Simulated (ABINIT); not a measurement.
# Quasiparticle gap of CsBH4 (F-43m) in ABINIT, part 2 of 3

Wanted: ground state, empty states, screening and self-energy for CsBH4 (F-43m).

ABINIT 10.8.3; LDA and many-body steps on it, plane waves. Known limits of the many-body steps: not at the basis limit; no spin-orbit coupling; coarse k mesh.

So far. Step 2 (Ground state): The gap is direct, at (0.500, 0.500, 0.000).

## 3. Bands along the symmetry lines

Level of this step: DFT, LDA, plane waves, norm-conserving pseudopotentials (ABINIT).

The cheap functional maps the bands first; the places of the edges decide which points the dearer methods must see.

run.abi

```
acell 3*1.0 Angstrom
rprim 
  0.000000000000 3.665985860000 3.665985860000
  3.665985860000 0.000000000000 3.665985860000
  3.665985860000 3.665985860000 0.000000000000
ntypat 3
znucl 55 5 1
natom 6
typat 1 2 3 3 3 3
xred 
  0.000000000000 0.000000000000 0.000000000000
  0.500000000000 0.500000000000 0.500000000000
  0.596621622500 0.596621622500 0.596621622500
  0.210135132500 0.596621622500 0.596621622500
  0.596621622500 0.596621622500 0.210135132500
  0.596621622500 0.210135132500 0.596621622500
pp_dirpath "pseudos"
pseudos "Cs.upf, B.upf, H.upf"
ecut 34
iscf -2
irdden 1
kptopt 0
nkpt 50
kpt 
  0.00000000 0.00000000 0.00000000
  -0.06250000 -0.06250000 0.00000000
  -0.12500000 -0.12500000 0.00000000
  -0.18750000 -0.18750000 0.00000000
  -0.25000000 -0.25000000 0.00000000
  -0.31250000 -0.31250000 0.00000000
  -0.37500000 -0.37500000 0.00000000
  -0.43750000 -0.43750000 0.00000000
  -0.50000000 -0.50000000 0.00000000
  -0.48437500 -0.48437500 0.03125000
  -0.46875000 -0.46875000 0.06250000
  -0.45312500 -0.45312500 0.09375000
  -0.43750000 -0.43750000 0.12500000
  -0.42187500 -0.42187500 0.15625000
  -0.40625000 -0.40625000 0.18750000
  -0.39062500 -0.39062500 0.21875000
  -0.37500000 -0.37500000 0.25000000
  -0.37500000 0.00000000 0.37500000
  -0.32812500 0.00000000 0.32812500
  -0.28125000 0.00000000 0.28125000
  -0.23437500 0.00000000 0.23437500
  -0.18750000 0.00000000 0.18750000
  -0.14062500 0.00000000 0.14062500
  -0.09375000 0.00000000 0.09375000
  -0.04687500 0.00000000 0.04687500
  0.00000000 0.00000000 0.00000000
  0.00000000 0.00000000 0.06250000
  0.00000000 0.00000000 0.12500000
  0.00000000 0.00000000 0.18750000
  0.00000000 0.00000000 0.25000000
  0.00000000 0.00000000 0.31250000
  0.00000000 0.00000000 0.37500000
  0.00000000 0.00000000 0.43750000
  -0.00000000 0.00000000 0.50000000
  -0.06250000 -0.03125000 0.46875000
  -0.12500000 -0.06250000 0.43750000
  -0.18750000 -0.09375000 0.40625000
  -0.25000000 -0.12500000 0.37500000
  -0.31250000 -0.15625000 0.34375000
  -0.37500000 -0.18750000 0.31250000
  -0.43750000 -0.21875000 0.28125000
  -0.50000000 -0.25000000 0.25000000
  -0.50000000 -0.28125000 0.21875000
  -0.50000000 -0.31250000 0.18750000
  -0.50000000 -0.34375000 0.15625000
  -0.50000000 -0.37500000 0.12500000
  -0.50000000 -0.40625000 0.09375000
  -0.50000000 -0.43750000 0.06250000
  -0.50000000 -0.46875000 0.03125000
  -0.50000000 -0.50000000 0.00000000
istwfk *1
nband 15
nbdbuf 2
tolwfr 1e-08
nstep 40
prtwf 0
prtvol 0
indata_prefix "in"
outdata_prefix "out"
tmpdata_prefix "tmp"
```

On the command line:

```sh
> OMP_NUM_THREADS=1 mpirun -n 4 abinit run.abi > log
```

Numbers of over 12 decimals in the logs are rounded to 6 here.

The log of the run:

```text
.Version 10.8.3 of ABINIT. v10.8.2 released Aug 2026.

 Symmetries : space group F-4 3 m (#216); Bravais cF (face-center cubic)
[... echo of the input left out ...]
== DATASET  1 ==================================================================
-   mpi_nproc: 4, omp_nthreads: 1 (-1 if OMP is not activated)

--- !DatasetInfo
iteration_state: {dtset: 1, }
dimensions: {natom: 6, nkpt: 50, mband: 15, nsppol: 1, nspinor: 1, nspden: 1, mpw: 6346, }
cutoff_energies: {ecut:  34.0, pawecutdg:  -1.0, }
electrons: {nelect:   1.60000000E+01, charge:   0.00000000E+00, occopt:   1.00000000E+00, tsmear:   1.00000000E-02, }

 Real(R)+Recip(G) space primitive vectors, cartesian coordinates (Bohr,Bohr^-1):
 R(1)=  0.0000000  6.9277093  6.9277093  G(1)= -0.0721739  0.0721739  0.0721739
 R(2)=  6.9277093  0.0000000  6.9277093  G(2)=  0.0721739 -0.0721739  0.0721739
 R(3)=  6.9277093  6.9277093  0.0000000  G(3)=  0.0721739  0.0721739 -0.0721739
 Unit cell volume ucvol=  6.6496526E+02 bohr^3
 Angles (23,13,12)=  6.00000000E+01  6.00000000E+01  6.00000000E+01 degrees

 getcut: wavevector=  0.0000  0.0000  0.0000  ngfft=  54  54  54
         ecut(hartree)=     34.000   => boxcut(ratio)=   2.10055

--- Pseudopotential description ------------------------------------------------
- Cs Generated using ONCVPSP code by D. R. Hamann
- 55.00000   9.00000  201201                  znucl, zion, pspdat
12 -1012 3 -1 2328                            pspcod,pspxc,lmax,lloc,mmax
     nproj     2     2     2     2
  pspatm : epsatm=   21.68725381
         --- l  ekb(1:nproj) -->
             0    6.247599    0.778427
             1    6.343167    0.797067
             2    3.778962    0.917083
[...]
pspatm: atomic psp has been read  and splines computed

- B Generated using ONCVPSP code by D. R. Hamann
-  5.00000   3.00000  180309                  znucl, zion, pspdat
12 -1012 1 -1 1498                            pspcod,pspxc,lmax,lloc,mmax
     nproj     2     2     0     0
  pspatm : epsatm=    3.19369156
         --- l  ekb(1:nproj) -->
[...]
pspatm: atomic psp has been read  and splines computed

- H Generated using ONCVPSP code by D. R. Hamann
-  1.00000   1.00000  180309                  znucl, zion, pspdat
12 -1012 1 -1 1180                            pspcod,pspxc,lmax,lloc,mmax
     nproj     2     1     0     0
  pspatm : epsatm=    0.35439867
         --- l  ekb(1:nproj) -->
[...]
1   -0.275071
 pspatm: atomic psp has been read  and splines computed

--------------------------------------------------------------------------------

================================================================================
 prteigrs : about to open file out_EIG
 Non-SCF case, kpt    1 (  0.00000  0.00000  0.00000), residuals and eigenvalues=
  6.47E-09  8.44E-09  5.39E-09  6.06E-09  7.66E-09  5.56E-09  5.71E-09  9.30E-09
[...]
-7.5466E-01 -2.7975E-01 -2.7154E-01 -2.7154E-01 -2.6178E-01 -8.1128E-02
 -7.0417E-02 -7.0417E-02  1.2425E-01  2.1978E-01  2.5648E-01  2.6028E-01
[...]
--- !ResultsGS
iteration_state: {dtset: 1, }
comment   : Summary of ground state results
lattice_vectors:
- [  0.0000000,   6.9277093,   6.9277093, ]
- [  6.9277093,   0.0000000,   6.9277093, ]
- [  6.9277093,   6.9277093,   0.0000000, ]
lattice_lengths: [   9.79726,    9.79726,    9.79726, ]
lattice_angles: [ 60.000,  60.000,  60.000, ] # degrees, (23, 13, 12)
lattice_volume:   6.6496526E+02
convergence: {deltae:  0.000E+00, res2:  0.000E+00, residm:  9.969E-09, diffor:  0.000E+00, }
etotal    :  -2.87744645E+01
entropy   :   0.00000000E+00
fermie    :  -7.04169207E-02
cartesian_stress_tensor: null
pressure_GPa: null
xred      :
- [  0.0000E+00,   0.0000E+00,   0.0000E+00, Cs]
- [  5.0000E-01,   5.0000E-01,   5.0000E-01,  B]
- [  5.9662E-01,   5.9662E-01,   5.9662E-01,  H]
- [  2.1014E-01,   5.9662E-01,   5.9662E-01,  H]
- [  5.9662E-01,   5.9662E-01,   2.1014E-01,  H]
- [  5.9662E-01,   2.1014E-01,   5.9662E-01,  H]
cartesian_forces: null
force_length_stats: {min: null, max: null, mean: null, }

 Integrated electronic density in atomic spheres:
 ------------------------------------------------
 Atom  Sphere_radius  Integrated_density
[...]
================================================================================

 ----iterations are completed or convergence reached----

 Mean square residual over all n,k,spin=   71.509E-10; max=  99.688E-10
 reduced coordinates (array xred) for    6 atoms
[...]
0.596621622500      0.596621622500      0.210135132500
       0.596621622500      0.210135132500      0.596621622500

 cartesian coordinates (angstrom) at end:
    1      0.000000     0.000000     0.000000
    2      3.665986     3.665986     3.665986
    3      4.374413     4.374413     4.374413
    4      4.374413     2.957559     2.957559
    5      2.957559     2.957559     4.374413
    6      2.957559     4.374413     2.957559
 length scales=  1.889726125908  1.889726125908  1.889726125908 bohr
              =  1.000000000000  1.000000000000  1.000000000000 angstroms
 prteigrs : about to open file out_EIG
 Eigenvalues (hartree) for nkpt=  50  k points:
 kpt#   1, nband= 15, wtk=  1.00000, kpt=  0.0000  0.0000  0.0000 (reduced coord)
[...]
kpt#   2, nband= 15, wtk=  1.00000, kpt= -0.0625 -0.0625  0.0000 (reduced coord)
[...]
kpt#   3, nband= 15, wtk=  1.00000, kpt= -0.1250 -0.1250  0.0000 (reduced coord)
[...]
kpt#  49, nband= 15, wtk=  1.00000, kpt= -0.5000 -0.4687  0.0313 (reduced coord)
  -0.75466   -0.27968   -0.27288   -0.27162   -0.26024   -0.08118   -0.07091   -0.07042
   0.12506    0.22063    0.25317    0.26089    0.28243    0.29464    0.29653
 kpt#  50, nband= 15, wtk=  1.00000, kpt= -0.5000 -0.5000  0.0000 (reduced coord)
  -0.75466   -0.27975   -0.27154   -0.27154   -0.26178   -0.08113   -0.07042   -0.07042
   0.12425    0.21978    0.25648    0.26028    0.28323    0.29450    0.29450

== END DATASET(S) ==============================================================
================================================================================

 -outvars: echo values of variables after computation  --------
            nband          15
             nkpt          50
          spgroup         216
 [... the other variables as echoed above ...]

 Calculation completed.
```

Run time: 36 s. Hardware: 4 MPI ranks of Arm Neoverse V1, shared host; peak memory 0.36 GiB; 2.4 min of CPU time.

Numbers from this step:

| Property | Result |
| --- | --- |
| gap | 5.297 eV |
| k of the valence top | -0.5, -0.4375, 0.0625 |
| k of the conduction bottom | -0.5, -0.5, 0 |
| least direct gap | 5.297 eV |

The gap is 5.297 eV, as in the run before at this level.

Electronic bands along the path, in eV, zero at the top of the highest filled band; v1 is the highest filled band, c1 the lowest empty one:

```tsv
point	v4	v3	v2	v1	c1	c2	c3	c4
Γ	-5.33	-0.03	-0.03	-0.03	5.68	6.69	6.69	6.69
halfway	-4.72	-0.51	-0.03	-0.03	5.72	6.61	8.01	8.01
X	-5.21	-0.29	0.00	0.00	5.30	7.90	8.90	9.00
halfway	-5.00	-0.31	-0.06	-0.04	5.47	8.06	8.43	9.12
U	-4.72	-0.41	-0.13	-0.13	5.96	7.65	8.62	8.95
jump to K	-4.72	-0.41	-0.13	-0.13	5.96	7.65	8.62	8.95
halfway	-4.53	-0.56	-0.24	-0.06	6.37	6.82	7.23	8.11
Γ	-5.33	-0.03	-0.03	-0.03	5.68	6.69	6.69	6.69
halfway	-4.61	-0.44	-0.16	-0.16	6.38	6.71	7.25	7.25
L	-4.24	-0.82	-0.28	-0.28	6.93	7.32	8.57	8.57
halfway	-4.46	-0.62	-0.25	-0.16	6.68	7.02	8.64	8.78
W	-4.67	-0.35	-0.33	0.00	6.43	6.80	8.68	8.87
halfway	-4.88	-0.31	-0.18	0.00	5.64	7.96	8.21	9.25
X	-5.21	-0.29	0.00	0.00	5.30	7.90	8.90	9.00
```

## 4. Empty states on the mesh, 2×2×2 mesh, 52 bands

The sums over transitions need many empty states on a uniform mesh; this step solves for them.

run.abi

```
acell 3*1.0 Angstrom
rprim 
  0.000000000000 3.665985860000 3.665985860000
  3.665985860000 0.000000000000 3.665985860000
  3.665985860000 3.665985860000 0.000000000000
ntypat 3
znucl 55 5 1
natom 6
typat 1 2 3 3 3 3
xred 
  0.000000000000 0.000000000000 0.000000000000
  0.500000000000 0.500000000000 0.500000000000
  0.596621622500 0.596621622500 0.596621622500
  0.210135132500 0.596621622500 0.596621622500
  0.596621622500 0.596621622500 0.210135132500
  0.596621622500 0.210135132500 0.596621622500
pp_dirpath "pseudos"
pseudos "Cs.upf, B.upf, H.upf"
ecut 34
ngkpt 2 2 2
nshiftk 1
shiftk 0 0 0
kptopt 1
chksymbreak 0
iscf -2
irdden 1
istwfk *1
nband 52
nbdbuf 4
tolwfr 1e-09
nstep 60
prtvol 0
indata_prefix "in"
outdata_prefix "out"
tmpdata_prefix "tmp"
```

The log of the run:

```text
.Version 10.8.3 of ABINIT. v10.8.2 released Aug 2026.

 Symmetries : space group F-4 3 m (#216); Bravais cF (face-center cubic)
[... echo of the input left out ...]
== DATASET  1 ==================================================================
-   mpi_nproc: 4, omp_nthreads: 1 (-1 if OMP is not activated)
-    --> not optimal distribution: autoparal keyword recommended in input file <--

--- !DatasetInfo
iteration_state: {dtset: 1, }
dimensions: {natom: 6, nkpt: 3, mband: 52, nsppol: 1, nspinor: 1, nspden: 1, mpw: 6346, }
cutoff_energies: {ecut:  34.0, pawecutdg:  -1.0, }
electrons: {nelect:   1.60000000E+01, charge:   0.00000000E+00, occopt:   1.00000000E+00, tsmear:   1.00000000E-02, }

 Real(R)+Recip(G) space primitive vectors, cartesian coordinates (Bohr,Bohr^-1):
 R(1)=  0.0000000  6.9277093  6.9277093  G(1)= -0.0721739  0.0721739  0.0721739
 R(2)=  6.9277093  0.0000000  6.9277093  G(2)=  0.0721739 -0.0721739  0.0721739
 R(3)=  6.9277093  6.9277093  0.0000000  G(3)=  0.0721739  0.0721739 -0.0721739
 Unit cell volume ucvol=  6.6496526E+02 bohr^3
 Angles (23,13,12)=  6.00000000E+01  6.00000000E+01  6.00000000E+01 degrees

 getcut: wavevector=  0.0000  0.0000  0.0000  ngfft=  54  54  54
         ecut(hartree)=     34.000   => boxcut(ratio)=   2.10055

--- Pseudopotential description ------------------------------------------------
- Cs Generated using ONCVPSP code by D. R. Hamann
- 55.00000   9.00000  201201                  znucl, zion, pspdat
12 -1012 3 -1 2328                            pspcod,pspxc,lmax,lloc,mmax
     nproj     2     2     2     2
  pspatm : epsatm=   21.68725381
         --- l  ekb(1:nproj) -->
             0    6.247599    0.778427
             1    6.343167    0.797067
             2    3.778962    0.917083
[...]
pspatm: atomic psp has been read  and splines computed

- B Generated using ONCVPSP code by D. R. Hamann
-  5.00000   3.00000  180309                  znucl, zion, pspdat
12 -1012 1 -1 1498                            pspcod,pspxc,lmax,lloc,mmax
     nproj     2     2     0     0
  pspatm : epsatm=    3.19369156
         --- l  ekb(1:nproj) -->
[...]
pspatm: atomic psp has been read  and splines computed

- H Generated using ONCVPSP code by D. R. Hamann
-  1.00000   1.00000  180309                  znucl, zion, pspdat
12 -1012 1 -1 1180                            pspcod,pspxc,lmax,lloc,mmax
     nproj     2     1     0     0
  pspatm : epsatm=    0.35439867
         --- l  ekb(1:nproj) -->
[...]
1   -0.275071
 pspatm: atomic psp has been read  and splines computed

--------------------------------------------------------------------------------

================================================================================
 prteigrs : about to open file out_EIG
 Non-SCF case, kpt    1 (  0.00000  0.00000  0.00000), residuals and eigenvalues=
  2.48E-10  5.89E-10  2.63E-10  4.37E-10  6.64E-10  2.54E-10  4.09E-10  9.30E-10
  7.33E-10  2.26E-10  3.26E-10  5.22E-10  1.84E-10  4.66E-10  7.92E-10  1.08E-10
  6.82E-10  9.65E-10  2.21E-10  2.08E-10  5.64E-10  3.51E-10  6.44E-10  8.55E-10
[...]
1.00E-09  4.55E-08  1.06E-06  7.91E-06
 -7.5550E-01 -2.6885E-01 -2.6641E-01 -2.6641E-01 -2.6641E-01 -7.1384E-02
 -7.1384E-02 -7.1384E-02  1.3815E-01  1.7559E-01  1.7559E-01  1.7559E-01
  2.2152E-01  2.2152E-01  2.7265E-01  4.3854E-01  4.3854E-01  4.3854E-01
[...]
7.5624E-01  7.6283E-01  7.6283E-01  7.6283E-01  7.8476E-01  7.8476E-01
  7.8476E-01  9.4599E-01  1.0050E+00  1.0050E+00  1.0050E+00  1.0119E+00
  1.0119E+00  1.0119E+00  1.0377E+00  1.0377E+00
 prteigrs : prtvol=0 or 1, do not print more k-points.

--- !ResultsGS
iteration_state: {dtset: 1, }
comment   : Summary of ground state results
lattice_vectors:
- [  0.0000000,   6.9277093,   6.9277093, ]
- [  6.9277093,   0.0000000,   6.9277093, ]
- [  6.9277093,   6.9277093,   0.0000000, ]
lattice_lengths: [   9.79726,    9.79726,    9.79726, ]
lattice_angles: [ 60.000,  60.000,  60.000, ] # degrees, (23, 13, 12)
lattice_volume:   6.6496526E+02
convergence: {deltae:  0.000E+00, res2:  0.000E+00, residm:  9.987E-10, diffor:  0.000E+00, }
etotal    :  -2.87744645E+01
entropy   :   0.00000000E+00
fermie    :  -7.04169207E-02
cartesian_stress_tensor: null
pressure_GPa: null
xred      :
- [  0.0000E+00,   0.0000E+00,   0.0000E+00, Cs]
- [  5.0000E-01,   5.0000E-01,   5.0000E-01,  B]
- [  5.9662E-01,   5.9662E-01,   5.9662E-01,  H]
- [  2.1014E-01,   5.9662E-01,   5.9662E-01,  H]
- [  5.9662E-01,   5.9662E-01,   2.1014E-01,  H]
- [  5.9662E-01,   2.1014E-01,   5.9662E-01,  H]
cartesian_forces: null
force_length_stats: {min: null, max: null, mean: null, }

 Integrated electronic density in atomic spheres:
 ------------------------------------------------
 Atom  Sphere_radius  Integrated_density
[...]
================================================================================

 ----iterations are completed or convergence reached----

 Mean square residual over all n,k,spin=   53.875E-11; max=  99.869E-11
 reduced coordinates (array xred) for    6 atoms
[...]
0.596621622500      0.596621622500      0.210135132500
       0.596621622500      0.210135132500      0.596621622500

 cartesian coordinates (angstrom) at end:
    1      0.000000     0.000000     0.000000
[...]
6      2.957559     4.374413     2.957559
 length scales=  1.889726125908  1.889726125908  1.889726125908 bohr
              =  1.000000000000  1.000000000000  1.000000000000 angstroms
 prteigrs : about to open file out_EIG
 Eigenvalues (hartree) for nkpt=   3  k points:
 kpt#   1, nband= 52, wtk=  0.12500, kpt=  0.0000  0.0000  0.0000 (reduced coord)
[...]
0.63899    0.64235    0.73846    0.75624    0.75624    0.76283    0.76283    0.76283
   0.78476    0.78476    0.78476    0.94599    1.00497    1.00497    1.00497    1.01192
   1.01192    1.01192    1.03773    1.03775
 prteigrs : prtvol=0 or 1, do not print more k-points.

== END DATASET(S) ==============================================================
================================================================================

 -outvars: echo values of variables after computation  --------
            nband          52
             nkpt           3
          spgroup         216
 [... the other variables as echoed above ...]

 Calculation completed.
```

Wall time 16 s (4 MPI ranks); peak memory 0.31 GiB.

This step gave:

```yaml
gap: 5.297 eV
k_of_the_valence_top: 0.5, 0.5, 0
k_of_the_conduction_bottom: 0.5, 0.5, 0
least_direct_gap: 5.297 eV
k_points_computed: 3
lowest_point_of_the_top_converged_band_above_the_valence_top: 27.76 eV
```

On this mesh the gap is 5.297 eV.

## 5. Screening, 2×2×2 mesh, 48 bands, screening to 87.1 eV

The RPA dielectric matrix is built and inverted for each q.

This step: RPA screening on LDA, plane waves, norm-conserving pseudopotentials.

Edit run.abi of step 4 so:

```diff
@@ -24,10 +24,11 @@
 chksymbreak 0
-iscf -2
-irdden 1
 istwfk *1
-nband 52
-nbdbuf 4
-tolwfr 1e-09
-nstep 60
-prtvol 0
+occopt 1
+irdwfk 1
+optdriver 3
+nband 48
+ecuteps 3.2
+inclvkb 2
+awtr 1
+symchi 1
 indata_prefix "in"
```

The log of the run:

```text
.Version 10.8.3 of ABINIT. v10.8.2 released Aug 2026.

 Symmetries : space group F-4 3 m (#216); Bravais cF (face-center cubic)
[... echo of the input left out ...]
== DATASET  1 ==================================================================
-   mpi_nproc: 4, omp_nthreads: 1 (-1 if OMP is not activated)

--- !DatasetInfo
iteration_state: {dtset: 1, }
dimensions: {natom: 6, nkpt: 3, mband: 48, nsppol: 1, nspinor: 1, nspden: 1, mpw: 6346, }
cutoff_energies: {ecut:  34.0, pawecutdg:  -1.0, }
electrons: {nelect:   1.60000000E+01, charge:   0.00000000E+00, occopt:   1.00000000E+00, tsmear:   1.00000000E-02, }

 SCREENING: Calculation of the susceptibility and dielectric matrices

 Based on a program developped by R.W. Godby, V. Olevano, G. Onida, and L. Reining.
 Incorporated in ABINIT by V. Olevano, G.-M. Rignanese, and M. Torrent.
.Using double precision arithmetic ; gwpc =  8

[... cell and pseudopotentials left out ...]
--------------------------------------------------------------------------------

 ==== K-mesh for the wavefunctions ====
 Number of points in the irreducible wedge :     3
[... list of points left out ...]
 Together with 24 symmetry operations and time-reversal symmetry
 yields     8 points in the full Brillouin Zone.

 ==== Q-mesh for the screening function ====
 Number of points in the irreducible wedge :     3
[... list of points left out ...]
 Together with 24 symmetry operations and time-reversal symmetry
 yields     8 points in the full Brillouin Zone.

 setmesh: FFT mesh size selected  =    36x   36x   36
          total number of points  =        46656

 vcoul_init : cutoff-mode = AUXILIARY_FUNCTION
 q-points for optical limit:   1
     1)      0.000010    0.000020    0.000030

- screening: taking advantage of time-reversal symmetry
- Maximum band index for partially occupied states nbvw = 8
- Remaining bands to be divided among processors   nbcw = 40
- Number of bands treated by each node ~10

 Number of electrons calculated from density =   16.0000; Expected =   16.0000
 average of density, n =  0.024061
 r_s =    2.1488
 omega_plasma =   14.9629 [eV]

 calculating chi0 at frequencies [eV] :
  1    0.000000E+00    0.000000E+00
  2    0.000000E+00    1.496291E+01

--------------------------------------------------------------------------------
  q-point number  1        q = ( 0.000000, 0.000000, 0.000000) [r.l.u.]
--------------------------------------------------------------------------------
[... chi0 elements left out ...]
 For q-point:  0.000010 0.000020 0.000030
  dielectric constant =   2.3553
  dielectric constant without local fields =   2.7402

  Average fulfillment of the sum rule on Im[epsilon] for q-point    1 :     57.63  [%]
[... wings left out ...]
  q-point number  2        q = ( 0.500000, 0.000000, 0.000000) [r.l.u.]
--------------------------------------------------------------------------------
[... chi0 elements left out ...]
  Average fulfillment of the sum rule on Im[epsilon] for q-point    2 :     71.59  [%]

 [... 1 further q-points ...]
```

It took 4.5 s on 4 MPI ranks; peak memory 0.68 GiB.

Numbers from this step:

```
ε∞ with local fields, on this mesh, along the program's q direction : 2.355
the same without local fields                                       : 2.740
plasma frequency                                                    : 14.96 eV
plane waves in the screening matrix                                 : 169
```

Local fields lower ε∞ by 14 %. On a Γ-centred mesh this coarse the value itself is usually too large, while a short band sum pulls it down.

[end of part 2 of 3]

[Paths, hosts, dates, memory and timing lines, banners, echoed tables and standing remarks are left out of the program output.]

[Logs are printed without paths, hosts, clocks, repeated set-up lines and the standing remarks that a program may print on its own settings, such as how far it seeks lower states.]

[Runs of the session that timed out or met a known fault of the program may be left out.]

[Hosts, paths, dates, database ids (printed as entryN), source tags and the programs' standing remarks are cut or masked in the printed files.]

[G0W0 gaps are taken among the corrected bands and points alone; a level outside them can change the order at an edge.]

[Where the unnamed code stands beside ABINIT at settings called matched, ABINIT's density can come from a denser mesh and the files from another edition; pairs whose starting gaps differed by over 0.03 eV were left out, so agreement reads better than it is.]
